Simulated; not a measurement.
# EuFe2P2: parallel and opposed starts

Aim: find out whether EuFe2P2 carries moments, and which collinear order costs least.

Method: LDA with U = 6 eV on Eu f; plane-wave spin-polarised DFT, collinear, default PAW files, self-consistent single point.

This is a report of a sequence of runs, with most program output left out.

## 1. The starting structure

The structure is tetragonal, space group I4/mmm (No. 139). Conventional cell: a = 3.776 Å, b = 3.776 Å, c = 10.802 Å, α = 90.00°, β = 90.00°, γ = 90.00°. Nearest to Eu lie 10 P at 3.13 to 3.77 Å and 8 Fe at 3.30 Å and 4 Eu at 3.78 Å. Fe has 4 P at 2.17 Å and 4 Fe at 2.67 Å and 4 Eu at 3.30 Å nearest. Nearest to P lie 4 Fe at 2.17 Å and 5 Eu at 3.13 to 3.77 Å and 9 P at 3.26 to 3.78 Å. Farther neighbours are not listed.

## 2. Run 1 (ferro +++)

The density is converged from the given moments; the state reached depends on that start.

All moments start parallel, the simplest order.

Input file input.yaml:

```yaml
crystal:
  lattice:
    - [-1.8879861626, 1.8879861626, 5.4011464988]
    - [1.8879861626, -1.8879861626, 5.4011464988]
    - [1.8879861626, 1.8879861626, -5.4011464988]
  atoms:
    - { symbol: Eu, position: [0.0, 0.0, 0.0], spin: 7.0 }
    - { symbol: Fe, position: [0.75, 0.25, 0.5], spin: 2.8 }
    - { symbol: Fe, position: [0.25, 0.75, 0.5], spin: 2.8 }
    - { symbol: P, position: [0.65069117, 0.65069117, 0.0] }
    - { symbol: P, position: [0.34930883, 0.34930883, 0.0] }
magnetization:
  spin_polarized: true
kpoints:
  mp_grid: { grid: [14, 14, 14] }
hamiltonian:
  xc: lda
  hubbard: { sites: [{ species: Eu, l: f, u_eff: 6.0 }] }
scf:
  occupations: { method: fermi_dirac, width: 0.15 }
  lower_state_search: "off"
checkpoint:
  write: ground.run
  compress: false
  write_wavefunctions: false
  write_every: 100000
```

Run with:

```console
dft run input.yaml --threads 4 --pin off --max-ram 8192MiB --backend cpu --events-out ev --progress --plain --runs-dir out
```

The job ended after 59 s (4 threads of Arm Neoverse V2, shared host; peak memory 1.5 GiB; 3.5 min of CPU time).

Site moment by atom:

```
atom  site moment (μB)
 Eu1              6.87
 Fe2             -0.04
 Fe3             -0.04
  P4             -0.02
  P5             -0.02
```

The run ends ferromagnetic, with moments up to 6.87 μB; some typed moments fell under 0.15 μB.

## 3. Start 2: antiferro q=(1/2,1/2,1/2) +−+−−+

Wavevectors q are in fractions of the reciprocal vectors of the first cell as typed.

Opposed moments come next; the k mesh has the same density, so that energies compare.

This order needs a doubled cell of 10 atoms.

input.yaml, the sections that differ from step 2:

```yaml
crystal:
  lattice:
    - [-3.7759723252, 3.7759723252, 10.8022929976]
    - [0.0, 0.0, 10.8022929976]
    - [0.0, 3.7759723252, 0.0]
  atoms:
    - { symbol: Eu, position: [0.0, 0.0, 0.0], spin: 7.0 }
    - { symbol: Eu, position: [0.5, 0.0, 0.0], spin: -7.0 }
    - { symbol: Fe, position: [0.0, 0.25, 0.5], spin: 2.8 }
    - { symbol: Fe, position: [0.5, 0.25, 0.5], spin: -2.8 }
    - { symbol: Fe, position: [0.5, 0.75, 0.5], spin: -2.8 }
    - { symbol: Fe, position: [0.0, 0.75, 0.5], spin: 2.8 }
    - { symbol: P, position: [0.0, 0.65069117, 0.0] }
    - { symbol: P, position: [0.5, 0.65069117, 0.0] }
    - { symbol: P, position: [0.0, 0.34930883, 0.0] }
    - { symbol: P, position: [0.5, 0.34930883, 0.0] }
kpoints:
  mp_grid: { grid: [7, 14, 14] }
output:
  write_density: true
  write_potential: true
  elf: true
  volumetric_format: npy
# magnetization, hamiltonian, scf, checkpoint: as in step 2
```

It took 5 min on 4 threads; peak memory 5.1 GiB.

The run was cut off at the time limit after its SCF loop had closed; no result of it is taken.

## 4. Order 3, typed as antiferro q=(0,1/2,0) +−+−−+

A self-consistent run from these starting moments shows which magnetic state they lead to.

This order needs a doubled cell of 10 atoms.

input.yaml, the sections that differ from step 3:

```yaml
crystal:
  lattice:
    - [-1.8879861626, 1.8879861626, 5.4011464988]
    - [3.7759723252, -3.7759723252, 10.8022929976]
    - [1.8879861626, 1.8879861626, -5.4011464988]
  atoms:
    - { symbol: Eu, position: [0.0, 0.0, 0.0], spin: 7.0 }
    - { symbol: Eu, position: [0.0, 0.5, 0.0], spin: -7.0 }
    - { symbol: Fe, position: [0.75, 0.125, 0.5], spin: 2.8 }
    - { symbol: Fe, position: [0.75, 0.625, 0.5], spin: -2.8 }
    - { symbol: Fe, position: [0.25, 0.375, 0.5], spin: -2.8 }
    - { symbol: Fe, position: [0.25, 0.875, 0.5], spin: 2.8 }
    - { symbol: P, position: [0.65069117, 0.325345585, 0.0] }
    - { symbol: P, position: [0.65069117, 0.825345585, 0.0] }
    - { symbol: P, position: [0.34930883, 0.174654415, 0.0] }
    - { symbol: P, position: [0.34930883, 0.674654415, 0.0] }
kpoints:
  mp_grid: { grid: [14, 7, 14] }
# magnetization, hamiltonian, scf, checkpoint: as in step 3
# output: removed
```

Elapsed: 4.1 min, on 4 threads; peak memory 6.4 GiB.

Site moment by atom:

```
atom  site moment (μB)
 Eu1              6.86
 Eu2             -6.86
 Fe3             -0.01
 Fe4              0.01
 Fe5              0.01
 Fe6             -0.01
  P7              0.00
  P8              0.00
  P9              0.00
 P10              0.00
```

The run ends antiferromagnetic, with moments up to 6.86 μB; some typed moments fell under 0.15 μB, 1.68 meV an atom above the first run in free energy.

## 5. Run 4 (antiferro q=(0,1/2,0) +−−++−)

This order needs a doubled cell of 10 atoms.

input.yaml, the sections that differ from step 4:

```yaml
crystal:
  lattice:
    - [-1.8879861626, 1.8879861626, 5.4011464988]
    - [3.7759723252, -3.7759723252, 10.8022929976]
    - [1.8879861626, 1.8879861626, -5.4011464988]
  atoms:
    - { symbol: Eu, position: [0.0, 0.0, 0.0], spin: 7.0 }
    - { symbol: Eu, position: [0.0, 0.5, 0.0], spin: -7.0 }
    - { symbol: Fe, position: [0.75, 0.125, 0.5], spin: -2.8 }
    - { symbol: Fe, position: [0.75, 0.625, 0.5], spin: 2.8 }
    - { symbol: Fe, position: [0.25, 0.375, 0.5], spin: 2.8 }
    - { symbol: Fe, position: [0.25, 0.875, 0.5], spin: -2.8 }
    - { symbol: P, position: [0.65069117, 0.325345585, 0.0] }
    - { symbol: P, position: [0.65069117, 0.825345585, 0.0] }
    - { symbol: P, position: [0.34930883, 0.174654415, 0.0] }
    - { symbol: P, position: [0.34930883, 0.674654415, 0.0] }
# magnetization, kpoints, hamiltonian, scf, checkpoint: as in step 4
```

It took 4.1 min on 4 threads; peak memory 6.4 GiB.

The run ends antiferromagnetic, with moments up to 6.86 μB; some typed moments fell under 0.15 μB, 1.68 meV an atom above the first run in free energy.

## 6. The states side by side

Lowest of the starts tried; no proof of the ground state; magnetic atoms are those with over 0.25 μB in the lowest state with moments; «order kept» is no where a typed moment turned over or fell under 0.15 μB. Ranking, by row:

```
                 typed order        final state  order kept  energy over the lowest (meV an atom)  energy (meV a magnetic atom)  largest moment (μB)  net moment (μB a cell)  atoms
                   ferro +++      ferromagnetic          no                                     0                             0                 6.87                   6.978      5
antiferro q=(0,1/2,0) +--++-  antiferromagnetic          no                                 1.678                         8.388                6.857                       0     10
antiferro q=(0,1/2,0) +-+--+  antiferromagnetic          no                                 1.678                         8.388                6.857                       0     10
```

## 7. What came out

| Item | Value |
| --- | --- |
| lowest state found | ferromagnetic (typed ferro +++) |
| largest site moment in that state | 6.87 μB |
| net moment a cell in that state | 6.98 μB |
| next state | antiferromagnetic, 8.39 meV a magnetic atom higher |

**Reading.** Of the runs that finished, the ferromagnetic state from the start «ferro +++» lies lowest, with moments up to 6.87 μB, 8.4 meV a magnetic atom below the next, an antiferromagnetic state. Not in the ranking, since the run did not finish: «antiferro q=(1/2,1/2,1/2) +−+−−+».

**Limits.** Only free energies at a smearing of 0.15 eV are compared; with states at the Fermi level the differences shift at zero width. Only 2 distinct end states were reached, which is no proof of the ground state: further patterns and wavevectors are not in the ranking. The cell is a computed entry of a database, at its computed volume; whether it is the phase that this substance takes at low temperature was not checked, so the results belong to this structure alone. The program's own search for lower states was off in the run that this rests on. The 4f shell is half filled, so it carries no orbital moment to first order.

[Logs and program files are shortened in this print: banners, set-up blocks, solver, clock and traceback lines can be left out without a mark of their own.]

[Logs are printed without paths, hosts, clocks, repeated set-up lines and the standing remarks that a program may print on its own settings, such as how far it seeks lower states.]

[Hosts, paths, dates, database ids (printed as entryN), source tags and the programs' standing remarks are cut or masked in the printed files.]

[Where a cell is said to come from a database of computed structures, the database is the Materials Project.]
